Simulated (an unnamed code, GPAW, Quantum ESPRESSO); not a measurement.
# Bands by layer and vacuum level of bilayer T-TaS2, part 8 of 9

Aim: the bands that angle-resolved photoemission would see on bilayer T-TaS2, and the vacuum level. The plain 1×1 cell leaves out the charge-density wave that the real sheet forms.

unnamed code, Quantum ESPRESSO 7.5 and GPAW 26.7.0; DFT, PBEsol, plane-wave PAW, default files, scalar-relativistic (the session's first sound run).

So far, work function, upper face (eV): step 3 (relaxation, PBEsol) 5.15; step 4 (layer-resolved bands, DOS and potential, PBEsol) 5.15; step 5 (with spin–orbit coupling, PBEsol spin-orbit) 5.15; step 7 (Quantum ESPRESSO: planar potential) 5.14; step 10 (the same cell in GPAW, PBEsol, GPAW) 5.16.

## (11) GPAW with atomic orbitals

This step: DFT, PBEsol, PAW datasets of GPAW, numerical atomic orbitals (LCAO), scalar-relativistic (GPAW 26.7.0).

An atomic-orbital basis pays off in large cells; this run shows what it costs in accuracy.

The input, run.py:

```python
import json
import numpy as np
from ase import Atoms
from ase.parallel import paropen
from gpaw import GPAW, PW, FermiDirac, Mixer, MixerDif, setup_paths

setup_paths.insert(0, '.')
atoms = Atoms(['S', 'Ta', 'S', 'S', 'Ta', 'S'],
              cell=[[3.289464, -0.0, -0.0], [-1.644732, 2.848759, 0.0], [-0.0, 0.0, 24.379711]],
              scaled_positions=[[0.333333, 0.666667, 0.682438], [0.666667, 0.333333, 0.618902], [-0.0, -0.0, 0.555674], [0.666667, 0.333333, 0.444326], [0.0, 0.0, 0.381098], [0.333333, 0.666667, 0.317562]],
              pbc=(True, True, True))
params = dict(mode='lcao',
              xc='PBEsol',
              kpts={'size': (12, 12, 1), 'gamma': True},
              occupations=FermiDirac(0.05),
              nbands=-8,
              maxiter=200,
              txt='gs.txt',
              basis='dzp',
              h=0.2,
              mixer=Mixer(0.05, 8, 80))
atoms.calc = calc = GPAW(**params)
atoms.get_potential_energy()
ef = calc.get_fermi_level()
nk, ns = len(calc.get_ibz_k_points()), calc.get_number_of_spins()
out = dict(free=atoms.get_potential_energy(force_consistent=True), ef=ef, nel=calc.get_number_of_electrons(), cell=atoms.cell[:], frac=atoms.get_scaled_positions(wrap=False),
           eig=[[calc.get_eigenvalues(k, s) for k in range(nk)] for s in range(ns)], forces=atoms.get_forces(apply_constraint=False))
out['v'] = calc.get_electrostatic_potential().mean(axis=(0, 1))
out['site_potential'] = calc.get_atomic_electrostatic_potentials()
dos = calc.dos(shift_fermi_level=False)
e = ef + np.arange(-30, 12, 0.05)
out['e'], out['dos'] = e - ef, dos.raw_dos(e, width=0.15)
kpts = [[0.333333, 0.333333, 0.0], [0.316667, 0.316667, 0.0], [0.3, 0.3, 0.0], [0.283333, 0.283333, 0.0], ..., [0.35, 0.3, 0.0]]  # list cut here
bands = calc.fixed_density(kpts=kpts, symmetry='off', txt='bands.txt')
out['band_e'] = [[bands.get_eigenvalues(k, s) for k in range(len(kpts))] for s in range(ns)]
bands.write('bands.gpw', mode='all')
with paropen('out.json', 'w') as f:
    json.dump(out, f, default=lambda a: a.tolist())
```

Command:

```
$ gpaw-setup -f PBEsol S > setup.log
$ gpaw-setup -f PBEsol Ta > setup.log
$ OMP_NUM_THREADS=1 mpirun -n 8 gpaw python run.py > run.log
```

Numbers of over 12 decimals in the logs are rounded to 6 here.

The program printed:

```text
__  _  _
 | _ |_)|_||  |
 |__||  | ||/\| - 26.7.0

units:  Angstrom and eV
cores:  8
OpenMP: True

Versions:

Paths:

Git-hashes:

OMP_NUM_THREADS: 1

Environment variables:
  GPAW_CPUPY:          False
  GPAW_DEBUG:          False
  GPAW_MPI_BACKEND:    cgpaw
  GPAW_MPI_OPTIONS:    None
  GPAW_NO_C_EXTENSION: False
  GPAW_NO_GPU_MPI:     False
  GPAW_TRACE:          False
  GPAW_USE_GPUS:       False

Input parameters:
  mode=LCAO(),
  basis={'default': 'dzp'},
  h=0.2,
  kpts=MonkhorstPack(size=(12, 12, 1), gamma=True),
  maxiter=200,
  mixer=Pulay(name='pulay', nmaxold=8, beta=0.05, weight=80, sigma=0.015, g_ss=None),
  nbands=-8,
  occupations=Occupations(name='fermi-dirac', width=0.05, fixmagmom=False),
  xc=XC(name='PBEsol')

         S

            Ta

       S

            S

       Ta
         S

Atoms  # Å, Bohr magnetons
|   | symbol |         x |        y |         z |    initial magnetic moments |
|---|--------|-----------|----------|-----------|-----------------------------|
| 0 |      S | -0.000002 | 1.899174 | 16.637641 | ( 0.0000,  0.0000,  0.0000) |
| 1 |     Ta |  1.644734 | 0.949585 | 15.088652 | ( 0.0000,  0.0000,  0.0000) |
| 2 |      S |  0.000000 | 0.000000 | 13.547172 | ( 0.0000,  0.0000,  0.0000) |
| 3 |      S |  1.644734 | 0.949585 | 10.832539 | ( 0.0000,  0.0000,  0.0000) |
| 4 |     Ta |  0.000000 | 0.000000 |  9.291059 | ( 0.0000,  0.0000,  0.0000) |
| 5 |      S | -0.000002 | 1.899174 |  7.742070 | ( 0.0000,  0.0000,  0.0000) |

Unit cell  # Å
| periodic |         x |         y |         z |   lengths |     angles |
|----------|-----------|-----------|-----------|-----------|------------|
|      yes |  3.289464 | -0.000000 | -0.000000 |  3.289464 |  90.000000 |
|      yes | -1.644732 |  2.848759 |  0.000000 |  3.289464 |  90.000000 |
|      yes | -0.000000 |  0.000000 | 24.379711 | 24.379711 | 120.000003 |

Number of symmetries: 1
Symmetry operations  # r_c * U_cc + t_c -> r_c
|   | kind |            matrix            |
|---|------|------------------------------|
| 0 |  E   |  1, 0, 0,  0, 1, 0,  0, 0, 1 |

BZ-sampling:
  Number of BZ points: 144
  Number of IBZ points: 74

  Monkhorst-Pack size: [12, 12, 1]
  Monkhorst-Pack shift: [0.041667, 0.041667, 0.0]

K-points  # in reciprocal-cell coordinates
|     |                                coordinates |     weight |
|-----|--------------------------------------------|------------|
|   0 | ( -0.00000000,  -0.00000000,   0.00000000) | 0.00694444 |
|   1 | ( -0.00000000,   0.08333333,   0.00000000) | 0.01388889 |
|   2 | ( -0.00000000,   0.16666667,   0.00000000) | 0.01388889 |
|   3 | ( -0.00000000,   0.25000000,   0.00000000) | 0.01388889 |
|   4 | ( -0.00000000,   0.33333333,   0.00000000) | 0.01388889 |
|   5 | ( -0.00000000,   0.41666667,   0.00000000) | 0.01388889 |
|   6 | ( -0.00000000,   0.50000000,   0.00000000) | 0.00694444 |
|   7 | (  0.08333333,  -0.41666667,   0.00000000) | 0.01388889 |
|   8 | (  0.08333333,  -0.33333333,   0.00000000) | 0.01388889 |
|   9 | (  0.08333333,  -0.25000000,   0.00000000) | 0.01388889 |
| ... |                                            |            |
|  73 | (  0.50000000,   0.50000000,   0.00000000) | 0.00694444 |

basis functions: 110
Spin-components: 1 (collinear spins)
Bands:           33
Projectors:      32
Spin-degeneracy: 2
Datatype:        <class 'complex'>

  Storage: CPU
  Wave functions: 4_297_920 bytes (537_240 per core)

Parallelization:
  kpt:    8
  domain: 1
  band:   1

Density:
  Valence electrons: 50.0
  Components: 1
  Grid points: [ 16  16 120]
  Charge: 0.0  # |e|

Potential:
  Grid points: [ 16  16 120]

species:
  S:
    name:    Sulfur
    Z:       16.0
    valence: 6
    core:    10
    charge:  0.0  # [|e|]
    compensation charges:
      type: gauss
      rc: 0.24  # [Å]
      lmax: 2
    cutoffs:
      filter: 1.77  # [Å]
      core: 1.66  # [Å]
    projectors
    | kind |    occ | energy [eV] | rcut [Å] |
    |------|--------|-------------|----------|
    |   3s |  2.000 |     -17.192 |    0.974 |
    |   3p |  4.000 |      -6.978 |    0.979 |
    |    s |        |      10.020 |    0.974 |
    |    p |        |      20.234 |    0.979 |
    |    d |        |       0.000 |    0.900 |

    LCAO basis set for S:
      Name: dzp
      File: S.dzp.basis.gz
      Number of radial functions: 5
      Number of spherical harmonics: 13
        l=0, rc=5.5156 Bohr: 3s-sz confined orbital
        l=1, rc=6.9375 Bohr: 3p-sz confined orbital
        l=0, rc=3.0469 Bohr: 3s-dz split-valence wave
        l=1, rc=3.9375 Bohr: 3p-dz split-valence wave
        l=2, rc=6.9375 Bohr: d-type Gaussian polarization
      Number of RI-basis functions 0

  Ta:
    name:    Tantalum
    Z:       73.0
    valence: 13
    core:    60
    charge:  0.0  # [|e|]
    compensation charges:
      type: gauss
      rc: 0.42  # [Å]
      lmax: 2
    cutoffs:
      filter: 2.36  # [Å]
      core: 3.45  # [Å]
    projectors
    | kind |    occ | energy [eV] | rcut [Å] |
    |------|--------|-------------|----------|
    |   5s |  2.000 |     -72.818 |    1.365 |
    |   6s |  2.000 |      -5.457 |    1.365 |
    |   5p |  6.000 |     -39.444 |    1.349 |
    |   6p |  0.000 |      -1.369 |    1.349 |
    |   5d |  3.000 |      -3.632 |    1.307 |
    |    d |        |      23.579 |    1.307 |

    LCAO basis set for Ta:
      Name: dzp
      File: Ta.dzp.basis.gz
      Number of radial functions: 11
      Number of spherical harmonics: 29
        l=0, rc=3.4531 Bohr: 5s-sz confined orbital
        l=0, rc=9.2500 Bohr: 6s-sz confined orbital
        l=1, rc=4.1562 Bohr: 5p-sz confined orbital
        l=1, rc=13.0938 Bohr: 6p-sz confined orbital
        l=2, rc=7.7188 Bohr: 5d-sz confined orbital
        l=0, rc=2.2031 Bohr: 5s-dz split-valence wave
        l=0, rc=5.5781 Bohr: 6s-dz split-valence wave
        l=1, rc=2.6094 Bohr: 5p-dz split-valence wave
        l=1, rc=8.1250 Bohr: 6p-dz split-valence wave
        l=2, rc=4.5156 Bohr: 5d-dz split-valence wave
        l=1, rc=9.2500 Bohr: p-type Gaussian polarization
      Number of RI-basis functions 0

Reference energy: -891453.077937  # eV

eigensolver:
  <gpaw.new.lcao.eigensolver.LCAOEigensolver object at 0x4df752cf4080>
density mixing:
  Pulay-Mixer
  Linear mixing parameters: 0.05
  Old densities: 8
  Fourier metric: weight=80, sigma=0.015

occupation numbers:
  Fermi-Dirac:
    width: 0.0500  # eV

FastPoissonSolver using
    Stencil: 8*3+1=25 point O(h^6) finite-difference Laplacian
    FFT axes: [np.int64(0), np.int64(1), np.int64(2)]
    FST axes: []

xc functional:
[...]
|      yes | -1.644732 |  2.848759 |  0.000000 |  3.289464 |  90.000000 |
|      yes | -0.000000 |  0.000000 | 24.379711 | 24.379711 | 120.000003 |

Number of symmetries: 1
Symmetry operations  # r_c * U_cc + t_c -> r_c
|   | kind |            matrix            |
|---|------|------------------------------|
| 0 |  E   |  1, 0, 0,  0, 1, 0,  0, 0, 1 |

BZ-sampling:
  Number of BZ points: 144
  Number of IBZ points: 74

  Monkhorst-Pack size: [12, 12, 1]
  Monkhorst-Pack shift: [0.041667, 0.041667, 0.0]

K-points  # in reciprocal-cell coordinates
|     |                                coordinates |     weight |
|-----|--------------------------------------------|------------|
|   0 | ( -0.00000000,  -0.00000000,   0.00000000) | 0.00694444 |
|   1 | ( -0.00000000,   0.08333333,   0.00000000) | 0.01388889 |
|   2 | ( -0.00000000,   0.16666667,   0.00000000) | 0.01388889 |
|   3 | ( -0.00000000,   0.25000000,   0.00000000) | 0.01388889 |
|   4 | ( -0.00000000,   0.33333333,   0.00000000) | 0.01388889 |
|   5 | ( -0.00000000,   0.41666667,   0.00000000) | 0.01388889 |
|   6 | ( -0.00000000,   0.50000000,   0.00000000) | 0.00694444 |
|   7 | (  0.08333333,  -0.41666667,   0.00000000) | 0.01388889 |
|   8 | (  0.08333333,  -0.33333333,   0.00000000) | 0.01388889 |
|   9 | (  0.08333333,  -0.25000000,   0.00000000) | 0.01388889 |
| ... |                                            |            |
|  73 | (  0.50000000,   0.50000000,   0.00000000) | 0.00694444 |

basis functions: 110
Spin-components: 1 (collinear spins)
Bands:           33
Projectors:      32
Spin-degeneracy: 2
Datatype:        <class 'complex'>

  Storage: CPU
  Wave functions: 4_297_920 bytes (537_240 per core)

Parallelization:
  kpt:    8
  domain: 1
  band:   1

Density:
  Valence electrons: 50.0
  Components: 1
  Grid points: [ 16  16 120]
  Charge: 0.0  # |e|

Potential:
  Grid points: [ 16  16 120]

species:
  S:
    name:    Sulfur
    Z:       16.0
    valence: 6
    core:    10
    charge:  0.0  # [|e|]
    compensation charges:
      type: gauss
      rc: 0.24  # [Å]
      lmax: 2
    cutoffs:
      filter: 1.77  # [Å]
      core: 1.66  # [Å]
    projectors
    | kind |    occ | energy [eV] | rcut [Å] |
    |------|--------|-------------|----------|
    |   3s |  2.000 |     -17.192 |    0.974 |
    |   3p |  4.000 |      -6.978 |    0.979 |
    |    s |        |      10.020 |    0.974 |
    |    p |        |      20.234 |    0.979 |
    |    d |        |       0.000 |    0.900 |

    LCAO basis set for S:
      Name: dzp
      File: S.dzp.basis.gz
      Number of radial functions: 5
      Number of spherical harmonics: 13
        l=0, rc=5.5156 Bohr: 3s-sz confined orbital
        l=1, rc=6.9375 Bohr: 3p-sz confined orbital
        l=0, rc=3.0469 Bohr: 3s-dz split-valence wave
        l=1, rc=3.9375 Bohr: 3p-dz split-valence wave
        l=2, rc=6.9375 Bohr: d-type Gaussian polarization
      Number of RI-basis functions 0

  Ta:
    name:    Tantalum
    Z:       73.0
    valence: 13
    core:    60
    charge:  0.0  # [|e|]
    compensation charges:
      type: gauss
      rc: 0.42  # [Å]
      lmax: 2
    cutoffs:
      filter: 2.36  # [Å]
      core: 3.45  # [Å]
    projectors
    | kind |    occ | energy [eV] | rcut [Å] |
    |------|--------|-------------|----------|
    |   5s |  2.000 |     -72.818 |    1.365 |
    |   6s |  2.000 |      -5.457 |    1.365 |
    |   5p |  6.000 |     -39.444 |    1.349 |
    |   6p |  0.000 |      -1.369 |    1.349 |
    |   5d |  3.000 |      -3.632 |    1.307 |
    |    d |        |      23.579 |    1.307 |

    LCAO basis set for Ta:
      Name: dzp
      File: Ta.dzp.basis.gz
      Number of radial functions: 11
      Number of spherical harmonics: 29
        l=0, rc=3.4531 Bohr: 5s-sz confined orbital
        l=0, rc=9.2500 Bohr: 6s-sz confined orbital
        l=1, rc=4.1562 Bohr: 5p-sz confined orbital
        l=1, rc=13.0938 Bohr: 6p-sz confined orbital
        l=2, rc=7.7188 Bohr: 5d-sz confined orbital
        l=0, rc=2.2031 Bohr: 5s-dz split-valence wave
        l=0, rc=5.5781 Bohr: 6s-dz split-valence wave
        l=1, rc=2.6094 Bohr: 5p-dz split-valence wave
        l=1, rc=8.1250 Bohr: 6p-dz split-valence wave
        l=2, rc=4.5156 Bohr: 5d-dz split-valence wave
        l=1, rc=9.2500 Bohr: p-type Gaussian polarization
      Number of RI-basis functions 0

Reference energy: -891453.077937  # eV

eigensolver:
  <gpaw.new.lcao.eigensolver.LCAOEigensolver object at 0x4df755a6e810>
density mixing:
  Pulay-Mixer
  Linear mixing parameters: 0.05
  Old densities: 8
  Fourier metric: weight=80, sigma=0.015

occupation numbers:
  Fermi-Dirac:
    width: 0.0500  # eV

FastPoissonSolver using
    Stencil: 8*3+1=25 point O(h^6) finite-difference Laplacian
    FFT axes: [np.int64(0), np.int64(1), np.int64(2)]
    FST axes: []

xc functional:
  name: PBEsol with 2 nearest neighbor stencil
interpolation: tri-quintic # 5. degree polynomial

convergence criteria:
- Maximum [total energy] change in last 3 cyles: 0.0005 eV / valence electron
- Maximum integral of absolute [dens]ity change: 0.0001 electrons / valence electron
- Maximum integral of absolute [eigenst]ate change: 4e-08 eV^2 / valence electron
maximum number of iterations: 200

SCF iterations
|iter     |      energy | eigst |  dens |
|---------|-------------|-------|-------|
|iter:   1|  -43.712329 |      c|       |
|iter:   2|  -43.648418 |      c| -1.30 |
|iter:   3|  -43.410677 |      c| -1.33 |
|iter:   4|  -43.377688 |      c| -1.59 |
|iter:   5|  -43.379082 |      c| -1.77 |
|iter:   6|  -43.372321c|      c| -1.95 |
|iter:   7|  -43.416790 |      c| -2.03 |
|iter:   8|  -43.370406 |      c| -1.88 |
|iter:   9|  -43.369558 |      c| -2.69 |
|iter:  10|  -43.369168c|      c| -2.83 |
|iter:  11|  -43.369162c|      c| -3.73 |
|iter:  12|  -43.369159c|      c| -3.80 |
|iter:  13|  -43.369160c|      c| -4.19c|

Converged in 13 steps
Energy contributions relative to reference atoms: (reference = -891453.077937)

Energy contributions:
  Kinetic:          60.902346
  Coulomb:         -61.769975
  Zero:              0.294213
  External:          0.000000
  Xc:              -42.784951
  Entropy:          -0.021586
  Spinorbit:         0.000000
  ----------------------------
  Free energy:     -43.379952
  Extrapolated:    -43.369160

dipole moment: (-9.653427, -20.257797, -0.000003)  # |e|*Ang

Fermi level: 1.358
Eigenvalues  # (at kpt = [-0.000, -0.000, 0.000])
| band index |      eig [eV] | occ [0-2] |
|------------|---------------|-----------|
|          0 |       -67.112 |     2.000 |
|        ... |               |           |
|         16 |        -2.393 |     2.000 |
|         17 |        -2.393 |     2.000 |
|         18 |        -1.897 |     2.000 |
|         19 |        -0.584 |     2.000 |
|         20 |         0.845 |     2.000 |
|         21 |         0.846 |     2.000 |
|         22 |         0.985 |     1.999 |
|         23 |         0.986 |     1.999 |
|         24 |         1.546 |     0.045 |
|         25 |         1.546 |     0.045 |
|         26 |         1.553 |     0.040 |
|         27 |         1.570 |     0.028 |
|         28 |         1.570 |     0.028 |
|         29 |         2.144 |     0.000 |
|         30 |         5.594 |     0.000 |
|         31 |         5.595 |     0.000 |
|         32 |         5.698 |     0.000 |

No gap
No difference between direct/indirect transitions

Forces  # eV/Ang
|        x |        y |        z |
|----------|----------|----------|
|  0.00004 | -0.00003 |  0.43508 |  # S    0
| -0.00002 |  0.00001 |  0.11311 |  # Ta   1
| -0.00003 |  0.00003 | -0.33708 |  # S    2
|  0.00003 | -0.00002 |  0.29911 |  # S    3
|  0.00000 | -0.00000 | -0.10142 |  # Ta   4
| -0.00000 |  0.00001 | -0.43489 |  # S    5

```

Numbers from this step:

* free energy: -43.38 eV
* Fermi energy: 1.358 eV
* work function, upper face: 5.168 eV
* work function, lower face: 5.168 eV
* DOS at the Fermi level: 2.668 states/eV/cell

A(k,E), total over k along the path and E. Zero: Fermi level.

Values in eV⁻¹, 12 rows by 16 columns, each cell a mean:
```
0.41 2.10 2.54 1.63 0.86 0.55 0.08 0.27 0.99 0.69 0.45 1.60 2.38 2.15 1.38 0.32
2.00 0.84 0.59 1.41 1.13 0.32 0.16 0.21 0.55 1.70 2.88 2.04 1.16 1.55 2.74 2.42
3.30 2.70 1.54 1.28 2.05 1.99 0.85 1.47 2.92 2.07 0.62 0.22 0.16 0.20 0.57 2.78
0.37 1.01 2.21 2.47 2.45 3.40 4.66 3.96 1.69 0.52 0.24 0.17 0.15 0.41 1.41 0.51
0.14 0.18 0.28 0.45 0.61 1.39 3.72 2.63 1.32 1.70 1.35 0.90 0.80 1.42 0.43 0.15
0.17 0.21 0.41 1.20 2.08 3.18 1.26 2.37 2.88 2.36 2.11 2.55 2.58 0.63 0.22 0.17
0.73 1.16 1.72 1.84 2.82 1.71 0.86 1.16 2.23 1.83 2.35 1.98 2.10 2.53 1.22 0.75
3.47 3.03 3.06 3.00 2.35 2.04 3.17 2.46 2.32 2.58 2.07 2.33 1.94 2.46 3.28 3.41
2.19 3.32 2.75 2.40 1.79 1.91 1.33 1.74 1.74 2.16 2.24 2.30 2.63 2.64 3.11 2.28
4.09 2.56 3.14 2.79 1.75 0.69 0.35 0.46 1.23 2.09 2.39 1.80 1.81 1.91 2.18 3.98
1.28 1.65 0.90 0.73 1.03 1.15 1.06 1.11 1.12 0.99 1.34 1.45 0.67 0.93 1.70 1.34
0.17 0.18 0.14 0.12 0.17 0.46 0.73 0.62 0.26 0.14 0.17 0.67 1.41 1.17 0.41 0.18
```
Columns: k along the path (Å⁻¹) from 0 to 3.01; rows upwards: E (eV) from -7.7 to 3.7.

Peaks of A(k,E) at the labelled points: for each region the eleven nearest the zero at most, each over 6 % of that point's highest, and the highest may be left out; weight and spread sum the levels within three half widths or 0.3 eV, so near peaks share levels. Peaks of the spectral function, the first 40 of 64 rows:

```
point  weight on  E (eV)  A (1/eV)  weight near the peak  rms spread of levels (eV)
    K      total    -5.6     6.568                     6                      0.151
    K      total   -5.44     6.433                     6                      0.151
    K      total   -4.06     4.069                     4                      0.224
    K      total   -3.62     4.304                     6                      0.378
    K      total   -3.16       3.9                     4                      0.239
    K      total    1.74     6.991                     6                      0.164
    K        top   -5.42     2.154                 1.712                      0.129
    K        top   -4.04     1.184                 1.489                      0.213
    K        top   -3.62     1.814                 1.902                      0.322
    K        top   -3.18     0.966                 1.384                      0.218
    K        top    1.74     2.776                 2.315                      0.155
    K     middle   -5.64     3.167                 2.576                      0.168
    K     middle   -4.08     1.708                 1.021                      0.104
    K     middle   -3.16     1.981                 1.233                      0.101
    K     middle    1.74     1.438                 1.371                       0.19
    Γ      total   -6.96     1.719                     1                          0
    Γ      total   -6.12      1.75                     1                          0
    Γ      total   -3.76     6.616                     5                      0.205
    Γ      total   -1.94     1.899                     1                          0
    Γ      total   -0.42     6.491                     4                       0.07
    Γ      total     0.2     8.715                     8                      0.347
    Γ      total    0.74     2.677                     6                      0.219
    Γ        top   -6.94     0.555                 0.319                          0
    Γ        top   -6.12     0.672                  0.39                          0
    Γ        top   -3.76     2.319                 1.715                      0.197
    Γ        top   -1.94     0.624                  0.33                          0
    Γ        top   -0.42     1.818                 1.058                       0.07
    Γ        top     0.2     3.309                 2.739                      0.302
    Γ     middle   -6.96     0.609                 0.362                          0
    Γ     middle   -6.12     0.405                  0.22                          0
    Γ     middle   -3.76     1.979                 1.569                      0.221
    Γ     middle   -3.28     0.916                 1.569                      0.221
    Γ     middle   -1.94      0.65                 0.339                          0
    Γ     middle   -0.44     2.868                 1.885                       0.07
    Γ     middle     0.2     2.097                 2.523                      0.427
    Γ     middle    0.76       1.1                 1.609                      0.274
    M      total   -7.02     2.584                     2                      0.105
    M      total   -5.06     2.731                     3                      0.276
    M      total   -4.64     2.575                     3                      0.356
    M      total    -3.9     3.832                     3                      0.148
```

[end of part 8 of 9]

[Logs are printed without paths, hosts, clocks, repeated set-up lines and the standing remarks that a program may print on its own settings, such as how far it seeks lower states.]

[Hosts, paths, dates, database ids (printed as entryN), source tags and the programs' standing remarks are cut or masked in the printed files.]

[Maps of the electrostatic potential energy from the unnamed code leave out the sawtooth potential of an applied field or a dipole correction, so their vacuum need not be flat; work functions include it.]
